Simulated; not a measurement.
# VSe2: parallel and opposed starts

Aim: find out whether VSe2 carries moments, and which collinear order costs least.

Calculated with an electronic-structure code; PBE with U = 3.2 eV on V d; plane-wave spin-polarised DFT, collinear, PAW, self-consistent single point; PAW set soft_1.

In doubt: warnings of the run leave room for a lower electronic state (step 2), so energies may not be the lowest and differences between runs may mislead.

## 1. The starting structure

The structure is trigonal, space group P-3m1 (No. 164). The conventional cell has a = 3.356 Å, b = 3.356 Å, c = 6.104 Å, α = 90.00°, β = 90.00°, γ = 120.00°. Nearest to V lie 6 Se at 2.43 Å. Nearest to Se lie 3 V at 2.43 Å. Farther neighbours and most contacts between anions are not listed.

## 2. Run 1 (ferro +)

The first start has every moment pointing the same way.

Input file input.yaml:

```yaml
crystal:
  lattice:
    - [3.356, 0.0, 0.0]
    - [-1.678, 2.906381, 0.0]
    - [0.0, 0.0, 6.104]
  atoms:
    - { symbol: V, position: [0.0, 0.0, 0.0], spin: 2.0 }
    - { symbol: Se, position: [0.66666667, 0.33333333, 0.75872906] }
    - { symbol: Se, position: [0.33333333, 0.66666667, 0.24127094] }
magnetization:
  spin_polarized: true
kpoints:
  mp_grid: { grid: [8, 8, 4] }
hamiltonian:
  xc: pbe
  hubbard:
    sites: [{ species: V, l: d, u_eff: 3.2 }]
    projectors: ortho-atomic
  pseudopotentials: { kind: paw, paw: { folder: soft_1 } }
scf:
  occupations: { method: fermi_dirac, width: 0.05 }
checkpoint:
  write: ground.run
  compress: false
  write_wavefunctions: false
  write_every: 100000
```

Started as:

```sh
dft run input.yaml --threads 4 --pin off --max-ram 8192MiB --backend cpu --events-out ev --progress --plain --runs-dir out
```

Numbers of over 12 decimals in the logs are rounded to 6 here.

The program printed:

```text
Engine: dft, x86_64-unknown-linux-gnu
Pseudopotentials: kind: paw
Pseudopotential: V, paw, valence charge 13, recommended cutoff 420 eV (normal), soft_1/V.paw
Pseudopotential: Se, paw, valence charge 16, recommended cutoff 420 eV (normal), soft_1/Se.paw
Functional definition: PBE
  parameter kappa = 0.804
  parameter beta = 0.066725
  exchange = pbe_x(kappa = kappa, mu = beta*pi^2/3)
  correlation = pbe_c(beta = beta)
Crystal: 3 atoms, lattice volume = 59.537 Å³
Basis set: ecut = 420 eV, 1173 PW (Γ)
Bands: 29, of which v1, the nominal top of the filled ones, is band 23 counted from 1 (22 counted from 0)
Symmetry: 12 space group operations
Space group: P-3m1 (ITA 164), of the structure as read, at distance tolerance 3.9e-5 Å
Magnetic group: BNS 164.85 (UNI 1315), of the structure as read, at distance tolerance 3.9e-5 Å
k-points: 35 of 256
Non-local potential: V, projectors of the file, l = 0: 3, l = 1: 2, l = 2: 3, l = 3: 1
Non-local potential: Se, projectors of the file, l = 0: 2, l = 1: 2, l = 2: 3, l = 3: 1
PAW form: soft (Blöchl's): semilocal exchange-correlation on the pseudo side does not see the compensation charge
PAW one-centre angular grid: V, 590 points (default); XC on 64 Gauss nodes
PAW one-centre angular grid: Se, 590 points (default); XC on 64 Gauss nodes
Initial density: superposition of atomic densities (chi_scale 0.1, normalization cell, long waves kept (reshape's long-wave potential 0.06 eV rms))
Starting moments: Σ|m| = 2 μB on 1 of 3 sites
Initial wavefunctions: pseudopotential atomic-orbital guess
Functional: x = pbe(κ = 0.804, μ = 0.219515), c = pbe(β = 0.066725)
SCF iter   1: F=—  HF=-13851.465952 eV  |F-HF|=—  |Δ(HF+E_count)|=         —  Δρ=8.69e-2 (↑8.69e-2 ↓5.64e-2)  dr2=2.86e1  dr2_m=2.56e-1  M=1.926 μB ∫|m|=2.881 μB  β_m=1.00  ethr=3.10e-3  ⟨swp⟩=5.8  Hψ=7735  notcnv=0
preconditioner: auto → Kerker (q_TF=auto, 2.604 Å⁻¹)  [metal: Δε(μ)=0.010 eV  Ē_g=8.822 eV  σ=0.050 eV  W_gap=0.05  n_scr=22 (ndim 8)  ℏωp=19.8 eV  f_vac=0.024  D(μ)=2.71/eV (n_scr^D=22)]
spin=Collinear: Kerker preconditioning applied to the charge; magnetization (m = ρ↑ − ρ↓) channel mixes plain (no charge-response kernel on spin).
SCF iter   2: F=—  HF=-13849.922084 eV  |F-HF|=—  |Δ(HF+E_count)|=    1.54e0  Δρ=3.67e-2 (↑3.67e-2 ↓2.11e-2)  dr2=2.49e0  dr2_m=2.18e-1  M=1.311 μB ∫|m|=2.483 μB  β_m=0.30  ethr=3.10e-3  ⟨swp⟩=3.2  Hψ=4188  notcnv=0  defer=74
SCF iter   3: F=—  HF=-13849.657771 eV  |F-HF|=—  |Δ(HF+E_count)|=   2.64e-1  Δρ=1.92e-2 (↑1.92e-2 ↓1.80e-2)  dr2=2.26e0  dr2_m=6.03e-2  M=1.347 μB ∫|m|=2.596 μB  β_m=1.00  ethr=3.10e-3  ⟨swp⟩=2.2  Hψ=2586  notcnv=0  defer=63
SCF iter   4: F=—  HF=-13849.251718 eV  |F-HF|=—  |Δ(HF+E_count)|=   4.06e-1  Δρ=1.00e-2 (↑1.00e-2 ↓6.61e-3)  dr2=1.95e-1  dr2_m=1.17e-2  M=1.221 μB ∫|m|=2.491 μB  β_m=0.30  ethr=3.10e-3  ⟨swp⟩=3.1  Hψ=3488  notcnv=0  defer=63
SCF iter   5: F=—  HF=-13849.239673 eV  |F-HF|=—  |Δ(HF+E_count)|=   1.20e-2  Δρ=7.52e-3 (↑7.52e-3 ↓4.80e-3)  dr2=1.10e-1  dr2_m=7.28e-3  M=1.229 μB ∫|m|=2.471 μB  β_m=0.30  ethr=4.33e-4  ⟨swp⟩=2.1  Hψ=2954  notcnv=0  defer=65
Mixer restart at iter 5: flushing history
spin-set hold released at iteration 5 (site moments contracting): the magnetisation degrees of freedom join the quasi-Newton model from the next iteration; the mixer history was flushed
SCF iter   6: F=—  HF=-13849.238288 eV  |F-HF|=—  |Δ(HF+E_count)|=   1.38e-3  Δρ=5.41e-3 (↑5.41e-3 ↓3.91e-3)  dr2=7.05e-2  dr2_m=4.16e-3  M=1.238 μB ∫|m|=2.458 μB  β_m=0.65  ethr=2.44e-4  ⟨swp⟩=2.0  Hψ=2304  notcnv=0  defer=65
SCF iter   7: F=—  HF=-13849.245438 eV  |F-HF|=—  |Δ(HF+E_count)|=   7.15e-3  Δρ=4.71e-3 (↑4.71e-3 ↓1.67e-3)  dr2=2.49e-2  dr2_m=3.45e-3  M=1.229 μB ∫|m|=2.365 μB  β_m=0.70  ethr=1.57e-4  ⟨swp⟩=2.1  Hψ=2754  notcnv=0  defer=65
SCF iter   8: F=—  HF=-13849.251437 eV  |F-HF|=—  |Δ(HF+E_count)|=   6.00e-3  Δρ=3.94e-3 (↑3.94e-3 ↓2.26e-3)  dr2=4.72e-2  dr2_m=9.42e-4  M=1.266 μB ∫|m|=2.362 μB  β_m=0.67  ethr=5.53e-5  ⟨swp⟩=2.1  Hψ=2995  notcnv=0  defer=65
SCF iter   9: F=—  HF=-13849.254103 eV  |F-HF|=—  |Δ(HF+E_count)|=   2.67e-3  Δρ=2.64e-3 (↑2.64e-3 ↓5.31e-4)  dr2=3.74e-3  dr2_m=9.75e-4  M=1.247 μB ∫|m|=2.307 μB  β_m=0.83  ethr=5.53e-5  ⟨swp⟩=2.0  Hψ=2442  notcnv=0  defer=65
[...]
SCF 1 converged in 18 iterations: F = -13849.246621 eV  dr2 = 7.73e-9
  greatest PAW one-centre occupation: 1.000 electrons in one spin orbital (limit 2), on the Se atom at site 2 (counted from 0), in its partial waves of l = 2
Following the negative reading down, search 1: the free energy F (with its fill's electron-count term) along its direction. At the converged state itself: F - F(close) = +1.164e-10 eV
  point 1 (+, 4.0e-4 eV away): F - F(close) = -1.220e-4 eV
  point 2 (+, 1.6e-3 eV away): F - F(close) = -4.581e-4 eV
  point 3 (+, 6.4e-3 eV away): F - F(close) = -1.628e-3 eV
  point 4 (+, 2.6e-2 eV away): F - F(close) = -5.105e-3 eV
  point 5 (+, 1.0e-1 eV away): F - F(close) = -1.142e-2 eV
  point 6 (+, 4.1e-1 eV away): F - F(close) = +8.547e-4 eV
  point 7 (-, 6.4e-3 eV away): F - F(close) = -2.385e-3 eV
  point 8 (-, 2.6e-2 eV away): F - F(close) = -1.041e-2 eV
  point 9 (-, 1.0e-1 eV away): F - F(close) = -4.635e-2 eV
  point 10 (-, 4.1e-1 eV away): F - F(close) = -1.041e-1 eV
  point 11 (-, 1.6e0 eV away): F - F(close) = -1.056e-1 eV
  point 12 (-, 6.6e0 eV away): F - F(close) = +1.078e-1 eV
Initial density: handed on by an earlier stage of this run
Starting moments: Σ|m| = 2 μB on 1 of 3 sites; this step starts from the density that it was given
Initial wavefunctions: those handed on with the density
[...]
preconditioner: auto → Kerker (q_TF=auto, 2.604 Å⁻¹)  [metal: Δε(μ)=0.031 eV  Ē_g=9.360 eV  σ=0.050 eV  W_gap=0.15  n_scr=22 (ndim 8)  ℏωp=19.8 eV  f_vac=0.055  D(μ)=1.50/eV (n_scr^D=4)]
spin=Collinear: Kerker preconditioning applied to the charge; magnetization (m = ρ↑ − ρ↓) channel mixes plain (no charge-response kernel on spin).
[...]
SCF iter   6: F=—  HF=-13849.368217 eV  |F-HF|=—  |Δ(HF+E_count)|=   1.05e-5  Δρ=5.79e-5 (↑5.79e-5 ↓4.98e-5)  dr2=1.37e-5  dr2_m=1.06e-7  M=1.307 μB ∫|m|=2.214 μB  β_m=0.89  ethr=1.11e-7  ⟨swp⟩=2.2  Hψ=2941  notcnv=0
SCF iter   7: F=—  HF=-13849.368221 eV  |F-HF|=—  |Δ(HF+E_count)|=   4.60e-6  Δρ=3.49e-5 (↑3.49e-5 ↓1.70e-5)  dr2=2.31e-6  dr2_m=1.32e-7  M=1.307 μB ∫|m|=2.214 μB  β_m=0.94  ethr=3.05e-8  ⟨swp⟩=2.0  Hψ=2417  notcnv=0
SCF iter   8: F=—  HF=-13849.368222 eV  |F-HF|=—  |Δ(HF+E_count)|=   1.09e-6  Δρ=1.10e-5 (↑1.10e-5 ↓7.49e-6)  dr2=2.69e-7  dr2_m=1.01e-8  M=1.307 μB ∫|m|=2.215 μB  β_m=0.97  ethr=5.13e-9  ⟨swp⟩=2.0  Hψ=2494  notcnv=0
SCF iter   9: F=—  HF=-13849.368223 eV  |F-HF|=—  |Δ(HF+E_count)|=   1.40e-7  Δρ=1.16e-5 (↑1.16e-5 ↓4.62e-6)  dr2=2.71e-7  dr2_m=8.15e-9  M=1.307 μB ∫|m|=2.215 μB  β_m=0.98  ethr=2.22e-10  ⟨swp⟩=4.0  Hψ=5878  notcnv=0
SCF iter  10: F=-13849.368223 eV  HF=-13849.368223 eV  |F-HF|=4.01e-8  |Δ(HF+E_count)|=   1.63e-8  Δρ=5.34e-6 (↑5.34e-6 ↓2.58e-6)  dr2=4.47e-8  dr2_m=1.33e-9  M=1.307 μB ∫|m|=2.215 μB  ethr=2.22e-10  ⟨swp⟩=1.0  Hψ=4618  notcnv=0
SCF 2 converged in 10 iterations: F = -13849.368223 eV  dr2 = 4.47e-8
The result is that of the SCF that stage 1 started: 0.12 eV lower in free energy than the state whose close was followed first; 18 iterations were spent on what was left
Symmetry: 4 space group operations
k-points: 78 of 256
Initial density: read from a saved state, or passed on in memory by an earlier SCF of this step, an earlier step, the calling program or the single point that the run made first
Initial wavefunctions: those read from a saved state, or passed on in memory by an earlier step or the calling program
iter 1 solved again at ethr=1.02e-10 eV; its pass at ethr=2.22e-6 eV (dr2=4.57e-8 eV) is discarded
SCF iter   1: F=—  HF=-13849.368223 eV  |F-HF|=—  |Δ(HF+E_count)|=         —  Δρ=5.41e-6 (↑5.41e-6 ↓2.64e-6)  dr2=4.59e-8  dr2_m=1.34e-9  M=1.307 μB ∫|m|=2.215 μB  ethr=1.02e-10  ⟨swp⟩=1.0  Hψ=21713  notcnv=0
preconditioner: auto → Kerker (q_TF=auto, 2.604 Å⁻¹)  [metal: Δε(μ)=0.018 eV  Ē_g=9.314 eV  σ=0.050 eV  W_gap=0.09  n_scr=22 (ndim 8)  ℏωp=19.8 eV  f_vac=0.055  D(μ)=1.50/eV (n_scr^D=4)]
spin=Collinear: Kerker preconditioning applied to the charge; magnetization (m = ρ↑ − ρ↓) channel mixes plain (no charge-response kernel on spin).
SCF iter   2: F=—  HF=-13849.368148 eV  |F-HF|=—  |Δ(HF+E_count)|=   7.50e-5  Δρ=7.89e-5 (↑6.20e-5 ↓7.89e-5)  dr2=5.45e-6  dr2_m=5.04e-7  M=1.306 μB ∫|m|=2.211 μB  ethr=2.22e-6  ⟨swp⟩=3.5  Hψ=31216  notcnv=0
SCF iter   3: F=—  HF=-13849.368222 eV  |F-HF|=—  |Δ(HF+E_count)|=   7.45e-5  Δρ=2.27e-5 (↑2.27e-5 ↓6.56e-6)  dr2=6.61e-7  dr2_m=4.47e-8  M=1.307 μB ∫|m|=2.215 μB  ethr=2.31e-8  ⟨swp⟩=3.3  Hψ=12793  notcnv=0
SCF iter   4: F=-13849.368223 eV  HF=-13849.368223 eV  |F-HF|=1.95e-8  |Δ(HF+E_count)|=   4.10e-7  Δρ=4.30e-6 (↑4.30e-6 ↓1.79e-6)  dr2=2.38e-8  dr2_m=1.40e-9  M=1.307 μB ∫|m|=2.215 μB  ethr=2.22e-10  ⟨swp⟩=1.6  Hψ=10740  notcnv=0
an SCF along what the orbitals of the run's state read of its open shells (or to have them read: on a GPU, or by another smearing), with 8 of the crystal's symmetry operations given up (78 k-points in place of 35), reached no lower state that the run goes on to. This is no proof of a minimum
SCF converged after 10 iterations
Magnetization: 1.3069 μB (23.1535 up, 21.8465 down)
Absolute magnetization: 2.2046 μB (∫|ρ↑−ρ↓|, with the PAW one-centre terms)
Spin contamination: 0.2614 ħ² per cell (⟨S²⟩ above its minimum at these occupations)
Per-site moments (μB) at R_I (Å): [(1.507167, 1.003922), (-0.159189, 1.003922), (-0.159189, 1.003922)]
Free energy (F): -13849.368223 eV
Harris-Foulkes:  -13849.368223 eV  (|F-HF|=4.01e-8)
Internal energy: -13849.355875 eV  (E = F + TS)
E sigma→0 (E₀):  -13849.362049 eV
Entropy (-TS):   -0.012347 eV (-4.116 meV/atom)
Fermi energy:    10.199411 eV
--- Per-component energies (eV) ---
  E_band       = -927.562992
  E_kinetic    = 522.140051
  E_local      = -6756.610267  (includes V_loc(G=0)·N_el)
  E_nonlocal   = -626.253602
  E_hartree    = 3426.007888
  E_xc         = -287.363044
  E_vxc        = -329.049293  (∫ρ·V_xc dr)
  E_hubbard    = 2.632503  (on-site DFT+U / exact-exchange correction)
  E_vhub       = -0.774801  (the Hubbard potential's part of the band-sum identity)
  E_paw        = -5386.255951  (= ΣΔE_a)
  E_vpaw       = -589.024133  (= ΣTr[D̂ρ^β])
  E_aug_tail   = 0.000387  (compensation charges beyond the density's cutoff)
  E_ewald      = -4743.653840
  E_smearing   = -0.012347  (= −TS)
  E_closure    = -0.000000  (closes the sum)
  Σ components = -13849.368223   (vs F -13849.368223, Δ=0.00e0)
--- Band table (eV; the first three rows and the last of 70) ---
  k-point 0 ↑: bands = [... 19 lower, 8.6029, 8.6029, 10.3533, 10.8185, 11.4023, 11.4023, 14.0560, 14.0560, ... 2 higher]
  k-point 1 ↑: bands = [... 19 lower, 8.6004, 8.6004, 9.0205, 11.3356, 11.3358, 11.3358, 14.1614, 14.1614, ... 2 higher]
  k-point 2 ↑: bands = [... 19 lower, 7.7839, 8.5979, 8.5979, 11.2727, 11.2727, 11.4838, 14.2654, 14.2654, ... 2 higher]
  k-point 34 ↓: bands = [... 19 lower, 7.1312, 8.1786, 8.4019, 12.5765, 13.4772, 13.7574, 13.8800, 14.6534, ... 2 higher]
Occupation matrices written to <dir>
```

Wall time 19 s (4 threads of Intel Xeon Platinum 8488C (Sapphire Rapids), shared host); peak memory 1 GiB; 69 s of CPU time.

The column dr2 measures how far the density is from self-consistency, as an energy; F and HF (Harris–Foulkes) agree once it is small.

Site moment by atom:

```
atom  site moment (μB)
  V1              1.51
 Se2             -0.16
 Se3             -0.16
```

The run ends ferromagnetic, with moments up to 1.51 μB.

## 3. Run 2 (antiferro q=(0,1/2,0) +−)

Wavevectors q are in fractions of the reciprocal vectors of the first cell as typed.

Now an order with opposed moments, at the same cutoff and smearing.

To compare like with like, the orbital state of the lowest run so far is carried over.

This order needs a doubled cell of 6 atoms.

Input file input.yaml:

```yaml
crystal:
  lattice:
    - [3.356, 0.0, 0.0]
    - [-3.356, 5.812762, 0.0]
    - [0.0, 0.0, 6.104]
  atoms:
    - { symbol: V, position: [0.0, 0.0, 0.0], spin: 2.0 }
    - { symbol: V, position: [0.0, 0.5, 0.0], spin: -2.0 }
    - { symbol: Se, position: [0.66666667, 0.166666665, 0.75872906] }
    - { symbol: Se, position: [0.66666667, 0.666666665, 0.75872906] }
    - { symbol: Se, position: [0.33333333, 0.333333335, 0.24127094] }
    - { symbol: Se, position: [0.33333333, 0.833333335, 0.24127094] }
magnetization:
  spin_polarized: true
kpoints:
  mp_grid: { grid: [8, 4, 4] }
hamiltonian:
  xc: pbe
  hubbard:
    occupation_matrices:
      a0_more:
        matrix:
          - [0.2198, 0.0, 0.0, 0.0, 0.0]
          - [0.0, 0.6314, 0.0, 0.0, -0.1969]
          - [0.0, 0.0, 0.6314, -0.1969, 0.0]
          - [0.0, 0.0, -0.1969, 0.6602, 0.0]
          - [0.0, -0.1969, 0.0, 0.0, 0.6602]
      a0_less:
        matrix:
          - [0.1104, 0.0, 0.0, 0.0, 0.0]
          - [0.0, 0.2649, 0.0, 0.0, 0.1115]
          - [0.0, 0.0, 0.2649, 0.1115, 0.0]
          - [0.0, 0.0, 0.1115, 0.1659, 0.0]
          - [0.0, 0.1115, 0.0, 0.0, 0.1659]
    sites:
      - { site: 0, l: d, u_eff: 3.2, starting_ns: [{ spin: up, occupation_matrix: a0_more }, { spin: down, occupation_matrix: a0_less }] }
      - { site: 1, l: d, u_eff: 3.2, starting_ns: [{ spin: up, occupation_matrix: a0_less }, { spin: down, occupation_matrix: a0_more }] }
    projectors: ortho-atomic
  pseudopotentials: { kind: paw, paw: { folder: soft_1 } }
scf:
  occupations: { method: fermi_dirac, width: 0.05 }
  lower_state_search: "off"
checkpoint:
  write: ground.run
  compress: false
  write_wavefunctions: false
  write_every: 100000
output:
  write_density: true
  write_potential: true
  elf: true
  volumetric_format: npy
```

The program printed:

```text
[...]
Crystal: 6 atoms, lattice volume = 119.075 Å³
Basis set: ecut = 420 eV, 2329 PW (Γ)
Bands: 57, of which v1, the nominal top of the filled ones, is band 45 counted from 1 (44 counted from 0)
Symmetry: 4 space group operations
[...]
k-points: 46 of 128
[...]
Starting moments: Σ|m| = 4 μB on 2 of 6 sites
Starting magnetic order: antiferromagnet; a translation exchanges its spin sublattices: spin-degenerate at every k-point
[...]
the translation (0, 0.5, 0) carries every atom to within crystal.symmetry.tolerance of an atom of its element with the starting moment reversed, but both spin channels are solved: the dense FFT box has an odd point count along it
SCF iter   1: F=—  HF=-27703.773023 eV  |F-HF|=—  |Δ(HF+E_count)|=         —  Δρ=7.24e-2 (↑7.24e-2 ↓7.24e-2)  dr2=5.63e1  dr2_m=3.22e-1  M=-0.000 μB ∫|m|=4.702 μB  β_m=1.00  ethr=3.10e-3  ⟨swp⟩=5.7  Hψ=18031  notcnv=0  defer=35
[...]
SCF iter  20: F=-27698.779874 eV  HF=-27698.779874 eV  |F-HF|=4.33e-10  |Δ(HF+E_count)|=   3.62e-7  Δρ=2.83e-6 (↑2.83e-6 ↓2.83e-6)  dr2=2.12e-8  dr2_m=3.15e-9  M=0.000 μB ∫|m|=3.687 μB  ethr=1.11e-10  ⟨swp⟩=8.5  Hψ=19637  notcnv=0
SCF 1 converged in 20 iterations: F = -27698.779874 eV  dr2 = 2.12e-8
[...]
SCF converged after 20 iterations
Magnetization: 0.0000 μB (45.0000 up, 45.0000 down)
Absolute magnetization: 3.6836 μB (∫|ρ↑−ρ↓|, with the PAW one-centre terms)
[...]
Per-site moments (μB) at R_I (Å): [(1.425544, 1.003922), (-1.425542, 1.003922), (-0.042787, 1.003922), (0.042787, 1.003922), (0.042787, 1.003922), (-0.042787, 1.003922)]
Free energy (F): -27698.779874 eV
[...]
Internal energy: -27698.751644 eV  (E = F + TS)
E sigma→0 (E₀):  -27698.765759 eV
Entropy (-TS):   -0.028231 eV (-4.705 meV/atom)
Fermi energy:    10.172615 eV
[...]
--- Specified on-site occupations, and those of the state reported ---
  electrons in the specified blocks: 7.5500 specified, 7.5639 found
  site 0 (l=d) ↑: largest change of an orbital's occupation 0.1855; electrons 2.8030 specified, 2.7503 found; spectral distance 0.0439
  site 1 (l=d) ↓: largest change of an orbital's occupation 0.1855; electrons 2.8030 specified, 2.7503 found; spectral distance 0.0439
[...]
--- Band table (eV; the first three rows and the last of 92) ---
  k-point 0 ↑: bands = [... 41 lower, 9.1514, 9.4177, 10.2620, 10.8882, 11.2806, 11.2837, 11.7846, 12.9037, ... 8 higher]
  k-point 1 ↑: bands = [... 41 lower, 9.1420, 9.2597, 9.4138, 11.0915, 11.2139, 11.2172, 11.9871, 12.8973, ... 8 higher]
  k-point 2 ↑: bands = [... 41 lower, 8.9267, 9.3820, 9.3955, 11.0934, 11.1501, 11.1539, 12.0755, 12.8803, ... 8 higher]
  k-point 45 ↓: bands = [... 41 lower, 8.2199, 8.3096, 8.4297, 9.5096, 10.0853, 11.8210, 12.6428, 12.8955, ... 8 higher]
Occupation matrices written to <dir>
```

Run time: 15 s. Hardware: 4 threads; peak memory 0.92 GiB.

Site moment by atom:

```
atom  site moment (μB)
  V1              1.43
  V2             -1.43
 Se3             -0.04
 Se4              0.04
 Se5              0.04
 Se6             -0.04
```

The run ends antiferromagnetic, with moments up to 1.43 μB, 7.24 meV an atom below the first run in free energy.

(Part 1 of 2 ends here.)

[Logs and program files are shortened in this print: banners, set-up blocks, solver, clock and traceback lines can be left out without a mark of their own.]

[Logs are printed without paths, hosts, clocks, repeated set-up lines and the standing remarks that a program may print on its own settings, such as how far it seeks lower states.]

[Hosts, paths, dates, database ids (printed as entryN), source tags and the programs' standing remarks are cut or masked in the printed files.]

[Where a cell is said to come from a database of computed structures, the database is the Materials Project.]
